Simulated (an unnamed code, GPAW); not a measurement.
**Energy-loss spectra of GeBr2 (model structure) at finite momentum**

What would EELS show for GeBr2 (model structure) at finite q? The structure is a model built here, which may or may not match a known phase. The cell is first relaxed with the unnamed code.

Main program and level: GPAW 26.7.0; DFT, RPBE, plane-wave PAW (GPAW data sets), scalar-relativistic, RPA, finite momentum transfer.

## Step 1: Set-up

The cell holds 3 atoms: 2 Br and 1 Ge. Its edges and angles: a = 3.775 Å, b = 3.775 Å, c = 30.007 Å, α = 90.0°, β = 90.0°, γ = 120.0°. All I replaced by Br in a single layer of GeI2. Vacuum lies along c. The height across the vacuum is the one that the program set for its solve, not the one typed.

## Step 2: Relaxation

Spectra hang on bond lengths, so the cell is first brought to its minimum.

This step: DFT, RPBE, plane-wave PAW, default files, scalar-relativistic, relaxation (unnamed code).

Contents of input.yaml:

```yaml
crystal:
  lattice:
    - [3.7751105509, 2.9e-09, 0.0]
    - [-1.887555278, 3.2693416378, 0.0]
    - [0.0, 0.0, 19.395]
  atoms:
    - { symbol: Br, position: [0.0, 0.0, 0.58000178] }
    - { symbol: Br, position: [0.6666666667, 0.3333333333, 0.41999822] }
    - { symbol: Ge, position: [0.3333333333, 0.6666666667, 0.5] }
  periodic: [true, true, false]
kpoints:
  mp_grid: { grid: [7, 7, 1] }
scf:
  occupations: { method: fermi_dirac, width: 0.05 }
hamiltonian:
  xc: rpbe
output:
  forces: true
  stress: true
relax:
  f_tol: 0.02
  max_steps: 50
  cell: {}
```

On the command line:

```sh
$ dft run input.yaml --threads 1 --pin off --max-ram 4096MiB --backend cpu --events-out ev --progress --plain --runs-dir out
```

Numbers of over 12 decimals in the logs are rounded to 6 here.

The log of the run:

```text
[...]
F+E_penalty+E_count = -9881.45224395 eV   max|allowed force component| = 5.591e-4 eV/Å   (the final SCF, on the basis selected at the relaxed cell)
  cell:  # Å, volume = 446.6103 Å³
    - [4.145635, 3.209059548460955e-9, 0]
    - [-2.072818, 3.590226, 0]
    - [0, 0, 30.006538]
  atoms:
    - { symbol: Br, position: [0, 5.323805830148259e-19, 0.376699] }
    - { symbol: Br, position: [0.666667, 0.333333, 0.269660] }
    - { symbol: Ge, position: [0.333333, 0.666667, 0.323180] }
[key lines of the parts left out:]
SCF converged after 7 iterations
Free energy (F): -9881.452244 eV
Fermi energy:    -5.397327 eV
P = ½ c Tr σ = 0.0247 N/m
```

Run time: 34 s. Hardware: 1 thread of Arm Neoverse V1, shared host; peak memory 0.54 GiB.

With the open boundary the program solves in a cell lengthened to 30.0 Å along the normal; volumes below are of that cell.

Step by step:

```csv
step,energy less that of the first step (eV),largest force component (eV/Å),volume (Å³)
1,0.0000,1.3750,370.34
2,-0.3867,0.0076,383.23
3,-0.5077,0.0081,411.44
4,-0.5511,0.0060,439.58
5,-0.5520,0.0021,444.37
6*,-0.5561,0.0023,444.37
7,-0.5564,0.0005,446.61
8*,-0.5564,0.0006,446.61
```

Relaxation steps marked * repeat the geometry before them on a plane-wave basis chosen anew for their cell, so energy and pressure can jump there.

Forces are held to the 12 operations that the run works with; a distortion that breaks them can't arise in this run.

```csv
cell as run,before,after,change
a (Å),3.775,4.146,+9.8 %
b (Å),3.775,4.146,+9.8 %
```

The atoms that moved most (Å, along periodic axes as changes of fractional coordinates times the final cell, across vacuum about the mean position):

```csv
atom,dx,dy,dz,length
Br2,0.000,0.000,-0.054,0.054
Br1,0.000,0.000,0.054,0.054
```

The relaxed structure:

```cif
data_structure
_symmetry_space_group_name_H-M 'P 1'
_symmetry_Int_Tables_number 1
_cell_length_a 4.1456
_cell_length_b 4.1456
_cell_length_c 30.0065
_cell_angle_alpha 90.000
_cell_angle_beta 90.000
_cell_angle_gamma 120.000
_cell_volume 446.61
loop_
_atom_site_label
_atom_site_type_symbol
_atom_site_fract_x
_atom_site_fract_y
_atom_site_fract_z
_atom_site_occupancy
Br1 Br 0.00000 0.00000 0.37670 1
Br2 Br 0.66667 0.33333 0.26966 1
Ge3 Ge 0.33333 0.66667 0.32318 1
```

The relaxation ends with a largest force component of 5.6e-4 eV/Å.

## Step 3: Ground state

First the ground state: is it a metal or has it a gap?

This step: DFT, RPBE, plane-wave PAW (GPAW data sets), scalar-relativistic, ground state (GPAW 26.7.0).

The cell differs from the one that the last finished run ended in (c 30.007 → 19.395 Å).

Contents of gs.py:

```python
from ase import Atoms
from ase.dft.bandgap import bandgap
from gpaw import GPAW, PW, FermiDirac

atoms = Atoms(['Br', 'Br', 'Ge'],
              cell=[[4.145635358615, 0.000000003217, 0.000000000000],
                    [-2.072817682093, 3.590225533779, 0.000000000000],
                    [0.000000000000, 0.000000000000, 19.395000000000]],
              scaled_positions=[[0.000000000000, 0.000000000000, 0.582801877300],
                                [0.666666666667, 0.333333333333, 0.417198122700],
                                [0.333333333333, 0.666666666667, 0.500000000000]],
              pbc=[True, True, False])
atoms.calc = GPAW(mode=PW(500), xc='RPBE', kpts={'size': (6, 6, 1), 'gamma': True},
                  occupations=FermiDirac(0.05), maxiter=150, txt='gs.txt')
print('energy (eV)', atoms.get_potential_energy())
print('Fermi level (eV)', atoms.calc.get_fermi_level())
print('valence electrons', atoms.calc.get_number_of_electrons())
print('gap (eV)', bandgap(atoms.calc, output=None)[0])
print('direct gap (eV)', bandgap(atoms.calc, direct=True, output=None)[0])
atoms.calc.write('gs.gpw')
```

On the command line:

```sh
$ OMP_NUM_THREADS=1 python gs.py
```

The log of the run:

```text
__  _  _
 | _ |_)|_||  |
 |__||  | ||/\| - 26.7.0

Versions:
  Python: 3.12.14
  ASE:    3.29.0
  Numpy:  2.5.5
  Scipy:  1.18.1
  Libxc:  7.0.0

Input parameters:
  mode=PW(ecut=500.0),
  kpts=MonkhorstPack(size=(6, 6, 1), gamma=True),
  maxiter=150,
  occupations=Occupations(name='fermi-dirac', width=0.05, fixmagmom=False),
  xc=XC(name='RPBE')

Diagonalizing LCAO Hamiltonian
Converting LCAO to pw mode

       Br
[...]
|         10 |        -0.503 |     0.000 |
|         11 |        -0.503 |     0.000 |

Gap: 2.430 eV
Transition (v -> c):
  (s=0, k=2, n=8, [0.33, -0.17, 0.00]) -> (s=0, k=0, n=9, [0.00, 0.00, 0.00])
Direct/indirect transitions are different
Direct gap: 2.921 eV
Transition at: (s=0, k=0, n=8, [0.00, 0.00, 0.00])
vacuum-level: 2.624  # V

--- standard output ---
energy (eV) -8.772741
Fermi level (eV) -2.650672
valence electrons 18.0
gap (eV) 2.429747
direct gap (eV) 2.920578
[key lines of the parts left out:]
Converged in 9 steps
Free energy:      -8.772741
dipole moment: (-8.842337, -13.954212, 0.000571)  # |e|*Ang
```

Read-outs, printed or worked out from the files:

```
energy                 : -8.773 eV
Fermi energy           : -2.651 eV
gap on the k-mesh      : 2.430 eV
direct gap on the mesh : 2.921 eV
electrons              : 18
```

There is a gap, 2.43 eV on this mesh (points off the mesh can give less).

## Step 4: Bands for the response

The response needs many more empty bands than the density does.

This step: DFT, RPBE, plane-wave PAW (GPAW data sets), scalar-relativistic, bands at fixed density (GPAW 26.7.0).

Contents of nscf.py:

```python
from ase.dft.bandgap import bandgap
from gpaw import GPAW, FermiDirac

calc = GPAW('gs.gpw').fixed_density(kpts={'size': (18, 18, 1), 'gamma': True}, nbands=59, convergence={'bands': 53},
                                    occupations=FermiDirac(0.001), txt='nscf.txt')
print('gap (eV)', bandgap(calc, output=None)[0])
print('direct gap (eV)', bandgap(calc, direct=True, output=None)[0])
print('top band over the Fermi level (eV)', min(calc.get_eigenvalues(kpt=k)[52] for k in range(len(calc.get_ibz_k_points()))) - calc.get_fermi_level())
calc.write('full.gpw', mode='all')
```

On the command line:

```sh
$ OMP_NUM_THREADS=1 python nscf.py
```

The log of the run:

```text
Diagonalizing LCAO Hamiltonian
Converting LCAO to pw mode
convergence criteria:
- Maximum integral of absolute [eigenst]ate change: 4e-08 eV^2 / valence electron
maximum number of iterations: 150

SCF iterations
|iter     |      energy | eigst |  dens |
|iter:   1||             | +3.78 |       |
|iter:   2||             | +2.36 |       |
|iter:   3||             | +1.30 |       |
[...]
|iter:  13||             | -6.67 |       |
|iter:  14||             | -7.22 |       |
|iter:  15||             | -7.66c|       |
SCF steps: 15
  __  _  _
 | _ |_)|_||  |
 |__||  | ||/\| - 26.7.0

Versions:
  Python: 3.12.14
  ASE:    3.29.0
  Numpy:  2.5.5
  Scipy:  1.18.1
  Libxc:  7.0.0

Input parameters:
  mode=PW(ecut=500.0),
  convergence={'bands': 53},
  gpts=array([ 24,  24, 105]),
  kpts=MonkhorstPack(size=(18, 18, 1), gamma=True),
  maxiter=150,
  nbands=59,
  occupations=Occupations(name='fermi-dirac', width=0.001, fixmagmom=False),
  parallel={},
  xc=XC(name='RPBE')

--- standard output ---
gap (eV) 2.429747
direct gap (eV) 2.906401
top band over the Fermi level (eV) 17.511258
```

This step gave:

- direct gap on the mesh: 2.906 eV

## Step 5: Loss at finite momentum

The inverse dielectric function at finite momentum is what electrons and inelastic X-rays measure.

This step: DFT, RPBE, plane-wave PAW (GPAW data sets), scalar-relativistic, RPA, finite momentum transfer (GPAW 26.7.0).

Contents of eels.py:

```python
import numpy as np
from gpaw.response.df import DielectricFunction

df = DielectricFunction('full.gpw', frequencies={'type': 'nonlinear', 'domega0': 0.03, 'omega2': 8},
                        ecut=50,
                        eta=0.1,
                        nbands=53,
                        truncation='2D',
                        txt='df.txt')
for i, q_c in enumerate([[0.0555555556, 0.0000000000, 0.0000000000], [0.1666666667, 0.0000000000, 0.0000000000], [0.3333333333, 0.0000000000, 0.0000000000], [0.5000000000, 0.0000000000, 0.0000000000], [0.7777777778, 0.0000000000, 0.0000000000], [1.0000000000, 0.0000000000, 0.0000000000]]):
    df.get_eels_spectrum(xc='RPA', q_c=np.array(q_c), filename=f'eels_{i}.csv')
```

On the command line:

```sh
$ OMP_NUM_THREADS=1 python eels.py
```

The log of the run:

```text
Using integrator: PointIntegrator
NonLinearFrequencyDescriptor(from 0.000 to 34.562 eV, 414 points)
Nonperiodic BCs:  [False False  True]
Using integrator: PointIntegrator
NonLinearFrequencyDescriptor(from 0.000 to 34.562 eV, 414 points)
Nonperiodic BCs:  [False False  True]

Calculating chi0 body with:
    Ground state adapter containing:
    Number of spins: 1
    Number of kpoints: 324
    Number of irreducible kpoints: 37
    Number of completely occupied states: 9
    Number of partially occupied states: 9

    Linear response parametrization:
    q_c: [0.0555555556, 0.0, 0.0]
    Number of frequency points: 414
    Planewave cutoff: 50.0
    Number of bands: 53
    Number of planewaves: 245
    Broadening (eta): 0.1

Integrating chi0 body.

Symmetries of q_c:
    Direct symmetries (Uq -> q): 2
    Indirect symmetries (TUq -> q): 0
In total 2 allowed symmetries.

171 groups of equivalent kpoints. 47.222222% reduction.

Integral kind: spectral function
```

Numbers from this step:

- centre of weight of the strongest loss peak in the window: 6.406 eV

The loss function −Im 1/ε(q,E) has structure finer than the step of the table below, so its rows give means over 0.5 eV, whole bins alone (the curve runs from 0 to 17.5 eV). Peaks (eV: height): q = 0.10 Å⁻¹ 6.39: 4.38, 12.59: 0.878; q = 0.29 Å⁻¹ 6.87: 1.30, 13.25: 0.541; q = 0.58 Å⁻¹ 7.32: 0.595, 11.56: 0.281, 16.44: 0.362; q = 0.88 Å⁻¹ 7.73: 0.329, 8.64: 0.214; q = 1.36 Å⁻¹ 7.04: 0.0934, 8.89: 0.168, 12.75: 0.139.

The momentum lies along (0.87, 0.50, 0.00); shown as far as the bands summed reach, 17 eV; for a sheet the height is as the program scales it. The loss function −Im 1/ε(q,E) by energy loss; means over each step:

```csv
energy loss (eV),q = 0.10 Å⁻¹,q = 0.29 Å⁻¹,q = 0.58 Å⁻¹,q = 0.88 Å⁻¹,q = 1.36 Å⁻¹
0.5,0.00145,5.3e-4,2.9e-4,2.0e-4,1.2e-4
1.0,0.00306,0.00111,5.9e-4,4.1e-4,2.6e-4
1.5,0.00501,0.00177,9.4e-4,6.6e-4,4.2e-4
2.0,0.00769,0.00262,0.00139,9.8e-4,6.5e-4
2.5,0.0124,0.00394,0.00232,0.00152,0.00152
3.0,0.0328,0.00774,0.00446,0.00428,0.00292
3.5,0.0869,0.0223,0.00871,0.00910,0.00560
4.0,0.182,0.0409,0.0185,0.0149,0.0110
4.5,0.286,0.0602,0.0323,0.0270,0.0191
5.0,0.622,0.127,0.0676,0.0515,0.0355
5.5,0.813,0.174,0.0658,0.0621,0.0392
6.0,1.23,0.178,0.0792,0.0599,0.0561
6.5,3.10,0.547,0.163,0.102,0.0674
7.0,0.666,1.15,0.435,0.136,0.0847
7.5,0.424,0.667,0.512,0.284,0.0655
8.0,0.390,0.336,0.272,0.203,0.0580
8.5,0.279,0.226,0.187,0.186,0.0809
9.0,0.382,0.240,0.206,0.151,0.141
9.5,0.525,0.266,0.167,0.133,0.0845
10.0,0.671,0.317,0.161,0.143,0.0814
10.5,0.664,0.361,0.176,0.127,0.0967
11.0,0.554,0.381,0.208,0.134,0.0952
11.5,0.478,0.398,0.259,0.152,0.0998
12.0,0.462,0.327,0.216,0.159,0.111
12.5,0.796,0.385,0.200,0.157,0.136
13.0,0.660,0.521,0.244,0.167,0.130
13.5,0.496,0.527,0.294,0.174,0.115
14.0,0.474,0.483,0.300,0.182,0.111
14.5,0.409,0.504,0.327,0.202,0.109
15.0,0.357,0.441,0.324,0.209,0.110
15.5,0.328,0.429,0.322,0.215,0.118
16.0,0.309,0.413,0.327,0.217,0.121
16.5,0.273,0.388,0.354,0.229,0.128
17.0,0.229,0.330,0.341,0.230,0.132
```

## Step 6: Outcome

```yaml
centre_of_weight_of_the_strongest_loss_peak_in_the_window: 6.41 eV
```

What this shows: At q = 0.10 Å⁻¹ the loss function has distinct maxima near 6.4 eV, 10.1 eV and 12.5 eV. Heights and fine structure depend on the k-mesh and the broadening typed. The window ends at 17 eV, and stronger loss can lie above it. Excitons are missing, and the RPBE gap sets the onset of loss too low as a rule.

[Machine, clock and banner lines and Python warnings are left out of the logs.]

[Logs are printed without paths, hosts, clocks, repeated set-up lines and the standing remarks that a program may print on its own settings, such as how far it seeks lower states.]

[Hosts, paths, dates, database ids (printed as entryN), source tags and the programs' standing remarks are cut or masked in the printed files.]
